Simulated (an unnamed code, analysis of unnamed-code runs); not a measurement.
# Capture and optical transitions at Sn_Mg in MgS (Fm-3m) (+1/0), part 3 of 3

How strongly does a change of charge at Sn_Mg couple to the lattice of MgS (Fm-3m)? We take a cell of 64 host atoms with 1 Mg taken out and 1 Sn put in, with the states relaxed beforehand.

unnamed code; plane-wave PAW DFT, PBEsol; two charge states of a defect supercell on the line between their minima, with what follows for optical transitions and capture.

So far. Step 7 (The coupling): The largest couplings of the defect level to single states of the window: c3 (+2.67 eV) 0.072, c7 (+3.32 eV) 0.066, c6 (+3.30 eV) 7.7e-4, c5 (+3.30 eV) 5.4e-4, c4 (+3.30 eV) 3.0e-4. Step 8 (Masses of the carriers): Second differences of the edge levels at 0.03 Å⁻¹, averaged as inverse masses over directions and degenerate bands, give 0.34 mₑ for electrons and 0.48 mₑ for holes (no spin–orbit coupling). They enter the Sommerfeld factor and the thermal velocity alone.

## 11. Vibrational modes, charge 0

Level of this step: plane-wave PAW DFT, PBEsol; finite-displacement force constants among the atoms nearest to a defect, the others at rest (unnamed code).

Forces under small displacements give the force constants. A mode that lives on the defect needs only the atoms around it, at up to six displacements each.

The 17 atoms nearest to the defect's starting centre are displaced in turn, the others stay at rest.

The choice cuts a shell of neighbours at 3.71 Å, so modes on the outermost atoms depend on the cut, which can also split degenerate modes.

The input phon.q0/input.yaml has the atoms of cc1.q0.l0/input.yaml; these sections differ:

```yaml
output: {}
checkpoint:
  read: "../q0.relax_smeared.run"
  write: "../phon.q0.run"
  compress: false
  write_wavefunctions: false
  write_every: 100000
phonons:
  supercell: [1, 1, 1]
  displaced_sites: [11, 18, 26, 30, 33, 41, 43, 45, 50, 52, 56, 57, 58, 59, 60, 61, 62]
```

On the command line:

```bash
$ dft run input.yaml --threads 4 --pin off --max-ram 14131MiB --backend cpu --events-out ev --progress --plain --runs-dir out
```

Numbers of over 12 decimals in the logs are rounded to 6 here.

The log of the run:

```text
[...]
Crystal: 64 atoms, lattice volume = 1113.210 Å³
Basis set: ecut = 420 eV, 21823 PW (Γ), exchange–correlation on 144×144×144 points (8 copies of the dense FFT grid, shifted against one another)
Bands: 322, of which v1, the nominal top of the filled ones, is band 258 counted from 1 (257 counted from 0)
Symmetry: 1 space group operations
k-points: 1
[...]
SCF iter   4: F=-93630.867988 eV  HF=-93630.867988 eV  |F-HF|=2.91e-11  |Δ(HF+E_count)|=  2.33e-10  Δρ=7.20e-8  dr2=3.71e-11  ethr=1.00e-12  ⟨swp⟩=3.0  Hψ=1144  notcnv=0
SCF 1 converged in 4 iterations: F = -93630.867988 eV  dr2 = 3.71e-11
[...]
SCF 2 converged in 7 iterations: F = -93630.867961 eV  dr2 = 1.99e-12
[...]
SCF 3 converged in 11 iterations: F = -93630.867961 eV  dr2 = 9.52e-13
[...]
SCF 4 converged in 7 iterations: F = -93630.867970 eV  dr2 = 2.02e-12
[...]
SCF 5 converged in 11 iterations: F = -93630.867971 eV  dr2 = 4.43e-12
[...]
SCF 6 converged in 7 iterations: F = -93630.867970 eV  dr2 = 1.97e-12
[...]
SCF 7 converged in 11 iterations: F = -93630.867971 eV  dr2 = 9.39e-13
[...]
SCF 8 converged in 7 iterations: F = -93630.867974 eV  dr2 = 4.50e-12
[...]
SCF 100 converged in 7 iterations: F = -93630.867971 eV  dr2 = 2.03e-12
[...]
[... 3 atoms left out ...]
  atom  57  Sn     0.00029041    -0.00014030     0.00039191
  [... 3 atoms left out ...]
  atom  61  S      0.00029658     0.00067040    -0.00095096
  atom  62  S      0.00004169    -0.00007628    -0.00005215
  atom  63  S     -0.00026556     0.00037821     0.00000407
  [... 1 atom left out ...]
  max |Σ_I F_I| component: 3.31e-5 eV/Å
--- Band table (eV) ---
[...]
--- Phonons: 102 displaced members + reference (amplitude 0.0025 Å, Σ member SCF iterations 899) ---
  symmetry images taken by strict's conditions (phonons.symmetry_images: auto; settled by no image being taken that strict refuses)
  force constants formed among 17 of 64 sites (Mg 11, Mg 18, Mg 26, S 30, Mg 33, Mg 41, Mg 43, S 45, Mg 50, S 52, Sn 56, Mg 57, Mg 58, Mg 59, S 60, S 61, S 62); the other 47 at rest. The modes move the named sites alone.
  the frequencies, the zero-point energy and the sums are of the block with the acoustic sum rule laid on its rows. Row sums over every site: 2.5e-4 eV/Å² at the most
  transpose residual: 7.5e-5 eV/Å²
  largest component of a force at the reference: 1.3e-3 eV/Å on a named site, 1.2e-3 eV/Å on a site at rest
  frequencies among the named sites at Γ of the cell (cm⁻¹): 103.09 104.13 106.53 158.92 162.40 163.07 170.70 170.99 175.44 176.93 184.42 185.41 192.93 199.83 203.40 204.04 206.10 206.18 216.29 223.23 224.28 229.09 231.46 231.47 232.60 232.89 233.31 235.38 [...]
  unstable modes among the named sites: 0
  frequencies as built, with no sum rule (cm⁻¹): 103.09 104.13 106.53 158.92 162.40 163.07 170.70 170.99 175.44 176.92 184.41 185.41 192.94 199.83 203.40 204.04 206.11 206.18 216.29 223.23 224.27 229.09 231.46 231.47 232.60 232.89 233.31 235.38 235.39 237.22 [...]
  zero-point energy: 0.705826 eV/cell   skipped modes (ω ≤ 0): 0
  not written: the harmonic force-constant file, the file of eigenvectors (these modes' are written with the force constants), the density of states and the dispersion, which are of every site
[key lines of the parts left out:]
SCF converged after 4 iterations
Free energy (F): -93630.867988 eV
Fermi energy:    8.345913 eV
```

Wall time 12 min (4 threads of Arm Neoverse V2, shared host); peak memory 1.5 GiB; 47 min of CPU time.

Frequencies (cm⁻¹): 103, 104, 107, 159, 162, 163, 171, 171, 175, 177, 184, 185, 193, 200, 203, 204, 206, 206, 216, 223, 224, 229, 231, 231, 233, 233, 233, 235, 235, 237, 238, 239, 241, 242, 242, 245, 249, 249, 253, 256, 260, 261, 263, 264, 284, 288, 289, 290, 297, 298, 300.

## 12. Line shape with phonon sidebands

One effective mode gives only a mean. Projecting the change of structure on the computed modes gives a Huang–Rhys factor for each, and their generating function the shape of the band.

Contents of cc1.sidebands.yaml:

```yaml
coupling:
  runs:
    modes: phon.q0.run
    ground: q0.relax_smeared.run
    excited: qp1_M1.relax_smeared.run
zero_phonon_energy: "1.807 eV"
zero_phonon_broadening: "7 meV"
mode_broadening: "6 meV"
energy_range: ["0.15 eV", "3.47 eV"]
energy_step: "7 meV"
temperatures: [77, 300]
```

On the command line:

```bash
$ dft sum-sidebands cc1.sidebands.yaml
```

The log of the run:

```text
Huang–Rhys factor  6.5198
relaxation energy  0.2381 eV
geometry change    1.3411 √u Å, Huang–Rhys factor 6.5112 from it alone, 1.70e-1 of its square left out
force change       0.0014 eV/(√u Å), Huang–Rhys factor 0.0001 from it alone, 7.00e-1 of its square left out
ground notices     check_enabled, cutoff_auto_derived, mixing_algorithm_auto_resolved, n_bands_auto_derived, relaxation_start_displaced, relaxation_steps_stop_looser
excited notices    check_enabled, cutoff_auto_derived, end_state_compared, mixing_algorithm_auto_resolved, n_bands_auto_derived, relaxation_start_displaced, relaxation_steps_stop_looser
note: q0.relax_smeared.run: the other state has another charge; in a polar crystal, type polar_host for the relaxation beyond the cell

   mode (eV)       factor
     0.01278    5.5082e-6
     0.01291    2.1501e-5
     0.01321    1.3888e-4
     0.01970    2.1914e-7
     0.02014    3.6089e-6
     0.02022    3.8117e-6
     0.02116    3.2594e-6
     0.02120    8.0688e-7
[...]
0.03601    5.2785e-6
     0.03687    1.5829e-7
     0.03690    6.9189e-4
     0.03723     4.5502e0

T = 77.0 K, Debye–Waller factor 1.3957e-3, zero-phonon share of the emission 2.1096e-3
 photon (eV)    emission (1/eV)  absorption (1/eV)
     0.15000          9.7054e-7          4.5840e-5
     0.15700          1.1241e-6          4.8339e-5
     0.16400          1.2942e-6          5.0873e-5
     0.17100          1.4821e-6          5.3445e-5
     0.17800          1.6888e-6          5.6054e-5
     0.18500          1.9155e-6          5.8700e-5
     0.19200          2.1634e-6          6.1386e-5
     0.19900          2.4338e-6          6.4111e-5
[...]
T = 300.0 K, Debye–Waller factor 2.1900e-5, zero-phonon share of the emission 3.2877e-5
 photon (eV)    emission (1/eV)  absorption (1/eV)
[...]
3.44700          6.6650e-3          1.9566e-3
     3.45400          6.6554e-3          1.9407e-3
     3.46100          6.6458e-3          1.9249e-3
     3.46800          6.6364e-3          1.9095e-3
```

Elapsed: 0.54 s, on 4 threads.

Huang–Rhys factor 6.52, relaxation energy 0.238 eV.

Read off the spectra:

| T (K) | Debye-Waller factor | zero-phonon share of emission | emission peak (eV) | emission mean (eV) | emission width at half height (eV) | absorption peak (eV) | absorption width at half height (eV) |
| --- | --- | --- | --- | --- | --- | --- | --- |
| 77 | 0.00140 | 0.00211 | 1.62 | 1.60 | 0.21 | 2.03 | 0.217 |
| 300 | 2.2e-5 | 3.3e-5 | 1.62 | 1.61 | 0.273 | 2.03 | 0.28 |

The zero-phonon share of the emitted photons exceeds the Debye–Waller factor because emission is weighted by the cube of the photon energy.

Modes that hold over 1 % of the sum:

| mode (meV) | partial Huang–Rhys factor |
| --- | --- |
| 32.6 | 0.319 |
| 32.8 | 0.144 |
| 35.3 | 0.413 |
| 35.7 | 0.109 |
| 35.9 | 0.953 |
| 37.2 | 4.550 |

Table of emission by photon energy:

| photon energy (eV) | 77 K (eV⁻¹) | 300 K (eV⁻¹) |
| --- | --- | --- |
| 0.6 | 1.4e-4 | 1.4e-4 |
| 0.8 | 5.2e-4 | 5.4e-4 |
| 1.0 | 0.00198 | 0.00226 |
| 1.2 | 0.0160 | 0.0344 |
| 1.4 | 0.642 | 0.832 |
| 1.6 | 4.06 | 3.25 |
| 1.8 | 0.219 | 0.799 |
| 2.0 | 0.0286 | 0.0384 |
| 2.2 | 0.0163 | 0.0171 |
| 2.4 | 0.0119 | 0.0121 |
| 2.6 | 0.00967 | 0.00978 |
| 2.8 | 0.00841 | 0.00846 |
| 3.0 | 0.00762 | 0.00764 |
| 3.2 | 0.00710 | 0.00710 |
| 3.4 | 0.00674 | 0.00673 |

The absorption has structure finer than the step of the table below, so its rows give means over 0.2 eV, whole bins alone (the curve runs from 0.15 to 3.47 eV). Peaks (eV: height): 77 K 2.03: 4.05; 300 K 2.03: 3.17.

The absorption by photon energy; means over each step:

| photon energy (eV) | 77 K (eV⁻¹) | 300 K (eV⁻¹) |
| --- | --- | --- |
| 0.4 | 1.6e-4 | 1.7e-4 |
| 0.6 | 3.2e-4 | 3.2e-4 |
| 0.8 | 5.8e-4 | 5.9e-4 |
| 1.0 | 0.00104 | 0.00106 |
| 1.2 | 0.00194 | 0.00200 |
| 1.4 | 0.00405 | 0.00429 |
| 1.6 | 0.0111 | 0.0179 |
| 1.8 | 0.277 | 0.526 |
| 2.0 | 3.20 | 2.70 |
| 2.2 | 1.38 | 1.54 |
| 2.4 | 0.0791 | 0.159 |
| 2.6 | 0.0111 | 0.0141 |
| 2.8 | 0.00575 | 0.00600 |
| 3.0 | 0.00374 | 0.00382 |
| 3.2 | 0.00269 | 0.00273 |

The width given to each mode stands in for the continuum of phonons. With 1.0 meV in place of 6.0, the emission peak at 77 K goes from 1.620 to 1.585 eV; the factors don't depend on it. The printed width spans the outermost points at half height, so it can jump when a separate sideband passes that height.

## 13. What came out

```json
{
 "level (plus 1/0) above the valence top": "0.92 eV",
 "ΔQ": "1.34 amu½ Å",
 "relaxation energy of charge plus 1": "0.27 eV",
 "relaxation energy of charge 0": "0.26 eV",
 "effective phonon of charge 0": "34 meV",
 "Huang–Rhys factor of charge 0": "7.5",
 "vertical level, plus 1 to 0": "1.09 eV above the valence top",
 "vertical level, 0 to plus 1": "0.19 eV above the valence top",
 "coupling to the filled band states v2 v3 v4": "8.2e-5 eV amu⁻½ Å⁻¹",
 "coupling to the empty band states c1 c2": "4.0e-6 eV amu⁻½ Å⁻¹",
 "Huang–Rhys factor from the modes": "6.52",
 "zero-phonon share of the emission at 77 K": "0.0021",
 "emission peak at 300 K": "1.62 eV"
}
```

A change of charge +1/0 moves the atoms by ΔQ = 1.34 amu½ Å and the cell's lattice takes up 0.27 eV (charge +1) and 0.26 eV (charge 0). From the lower to the upper state's minimum the largest moves are about 0.09 Å, by 6 S atoms, 2.7 Å from the defect's centre. From the cell's curves alone, an electron falling from the conduction bottom emits at 1.55 eV, and lifting it back takes 2.08 eV. For +1 to 0, the corrected one-particle levels (0.70 and 1.47 eV) miss the vertical level from total energies (1.09 eV) by up to 0.39 eV; PBEsol's curvature in the occupation and the error of the finite-size corrections both go into that miss. At the zone centre alone the level lies at 0.65 eV, against 0.92 eV on the finer mesh; the vertical levels belong to the first, so they are off by about as much. Along this line the defect level barely couples to the empty band states taken, so the printed electron coefficient (2.5e-34 cm³/s at 300 K) isn't taken as a result: other states of the band, or modes off this line, can couple more. Along this line the defect level barely couples to the filled band states taken, so the printed hole coefficient (5.3e-18 cm³/s at 300 K) isn't taken as a result: other states of the band, or modes off this line, can couple more. Mode by mode, S = 6.52, with the largest part (4.55) on the mode at 37 meV; the zero-phonon line holds 0.0021 of the emission at 77 K and 3.3e-5 at 300 K. Only the displaced atoms' modes count, so soft and long-range modes are missing, and the held neighbours change those that count, so S and the zero-phonon share are rough. The log puts 17 % of the squared change of structure outside these modes. The line gave 7.53 with one mode for all atoms of the cell. One coordinate stands for all modes. Where the curves cross high up or not at all, a rate falls steeply with the energy released, so the functional's gap error can move it by orders of magnitude. Ions beyond the cell can't answer the change of charge, so relaxation energies and S on the line, which come from uncorrected cell energies, are too small in ionic hosts, in small cells by a factor that can pass two. The runs told in this session's steps took 20 min of wall time together, on 4 threads. What this leaves open: sampling at the zone centre alone can move energies of charged and open-shell states by tenths of an eV or more in cells of this size; PBEsol makes the gap too small and tends to spread out bound carriers; spin–orbit coupling, which can matter with heavy atoms, is left out.

[Logs are printed without paths, hosts, clocks, repeated set-up lines and the standing remarks that a program may print on its own settings, such as how far it seeks lower states.]

[Hosts, paths, dates, database ids (printed as entryN), source tags and the programs' standing remarks are cut or masked in the printed files.]

[For some hosts the program warned that the k-mesh of the response run may be too coarse for force constants and the static dielectric constant; such warnings are not shown here.]
